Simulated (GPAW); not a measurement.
Two runs for the O K edge of atom 5 in IrO2 (Pa-3). Run A: GPAW, LDA, excited-electron core hole (neutral cell), 12-atom cell with 4.9 Å between holes, 7×7×7 k points, dipole transitions, Gaussian full width 0.9 eV up to 4 eV, rising linearly to 3.5 eV at 25 eV, without spin-orbit coupling. Run B differs in one choice.

Energy from the lowest empty level; intensity scaled to a mean of 1 over the first 20 eV:

| E (eV) | A | B |
| --- | --- | --- |
| -2.0 | 0.00 | 0.00 |
| -1.5 | 0.00 | 0.00 |
| -1.0 | 0.00 | 0.00 |
| -0.5 | 0.02 | 0.02 |
| 0.0 | 0.09 | 0.08 |
| 0.5 | 0.31 | 0.13 |
| 1.0 | 1.33 | 0.59 |
| 1.5 | 2.14 | 1.85 |
| 2.0 | 1.51 | 1.94 |
| 2.5 | 1.93 | 1.48 |
| 3.0 | 2.95 | 2.38 |
| 3.5 | 2.25 | 2.92 |
| 4.0 | 0.75 | 1.74 |
| 4.5 | 0.12 | 0.47 |
| 5.0 | 0.06 | 0.08 |
| 5.5 | 0.11 | 0.06 |
| 6.0 | 0.19 | 0.11 |
| 6.5 | 0.33 | 0.20 |
| 7.0 | 0.56 | 0.35 |
| 7.5 | 0.91 | 0.59 |
| 8.0 | 1.32 | 0.95 |
| 8.5 | 1.66 | 1.39 |
| 9.0 | 1.78 | 1.77 |
| 9.5 | 1.72 | 1.92 |
| 10.0 | 1.58 | 1.84 |
| 10.5 | 1.38 | 1.60 |
| 11.0 | 1.14 | 1.32 |
| 11.5 | 0.97 | 1.09 |
| 12.0 | 0.95 | 0.99 |
| 12.5 | 1.03 | 1.00 |
| 13.0 | 1.11 | 1.06 |
| 13.5 | 1.13 | 1.10 |
| 14.0 | 1.09 | 1.09 |
| 14.5 | 0.98 | 1.01 |
| 15.0 | 0.84 | 0.89 |
| 15.5 | 0.72 | 0.75 |
| 16.0 | 0.67 | 0.66 |
| 16.5 | 0.67 | 0.64 |
| 17.0 | 0.69 | 0.67 |
| 17.5 | 0.68 | 0.69 |
| 18.0 | 0.62 | 0.68 |
| 18.5 | 0.53 | 0.62 |
| 19.0 | 0.46 | 0.54 |
| 19.5 | 0.42 | 0.46 |
| 20.0 | 0.41 | 0.41 |
| 20.5 | 0.43 | 0.40 |
| 21.0 | 0.47 | 0.41 |
| 21.5 | 0.53 | 0.44 |
| 22.0 | 0.59 | 0.49 |
| 22.5 | 0.64 | 0.55 |
| 23.0 | 0.68 | 0.60 |
| 23.5 | 0.69 | 0.64 |
| 24.0 | 0.67 | 0.66 |
| 24.5 | 0.64 | 0.66 |
| 25.0 | 0.61 | 0.64 |
| 25.5 | 0.59 | 0.61 |
| 26.0 | 0.58 | 0.58 |
| 26.5 | 0.59 | 0.57 |
| 27.0 | 0.62 | 0.57 |
| 27.5 | 0.65 | 0.58 |
| 28.0 | 0.69 | 0.61 |
| 28.5 | 0.73 | 0.64 |
| 29.0 | 0.77 | 0.68 |
| 29.5 | 0.79 | 0.72 |
| 30.0 | 0.80 | 0.76 |
| 30.5 | 0.81 | 0.78 |
| 31.0 | 0.82 | 0.80 |
| 31.5 | 0.84 | 0.80 |
| 32.0 | 0.86 | 0.81 |

**Question.** What was changed?
a) the k mesh of the field
b) the k mesh of the spectrum
c) the volume of the cell
d) the size of the supercell

(c): run B changes the volume scale from 1 to 0.94. The scaled spectrum changes by 25 % r.m.s. A shift of +0.4 eV leaves 7 %. The highest intensity below 16 eV goes from 3.1 eV (2.98) to 3.4 eV (2.95). Other settings could leave a like mark; this is the one that was changed.

Measured cost of the runs behind these results (GPAW, LDA, IrO2, 12 atoms, k-mesh 5×5×5, cutoff 500 eV), all on 4 MPI ranks of Intel Xeon 6975P-C (Granite Rapids), shared host:

| run | spectrum's k-mesh | empty bands | core hole | wall time |
| --- | --- | --- | --- | --- |
| SCF | – | – | – | 21 s |
| core-level spectrum | 7×7×7 | 93 | XCH | 90 s |
| core-level spectrum | 7×7×7 | 89 | XCH | 71 s |

[Hosts, paths, dates, database ids (printed as entryN), source tags and the programs' standing remarks are cut or masked in the printed files.]

[Lists of maxima count a maximum above −3 eV only where it reaches 4 % of the highest in the window and stands out from its surroundings by 2 % of it (1.5 % where it reaches 55 %); shoulders and weaker maxima are passed over, and of the rest the first, up to two pre-edge ones and the few strongest are named.]
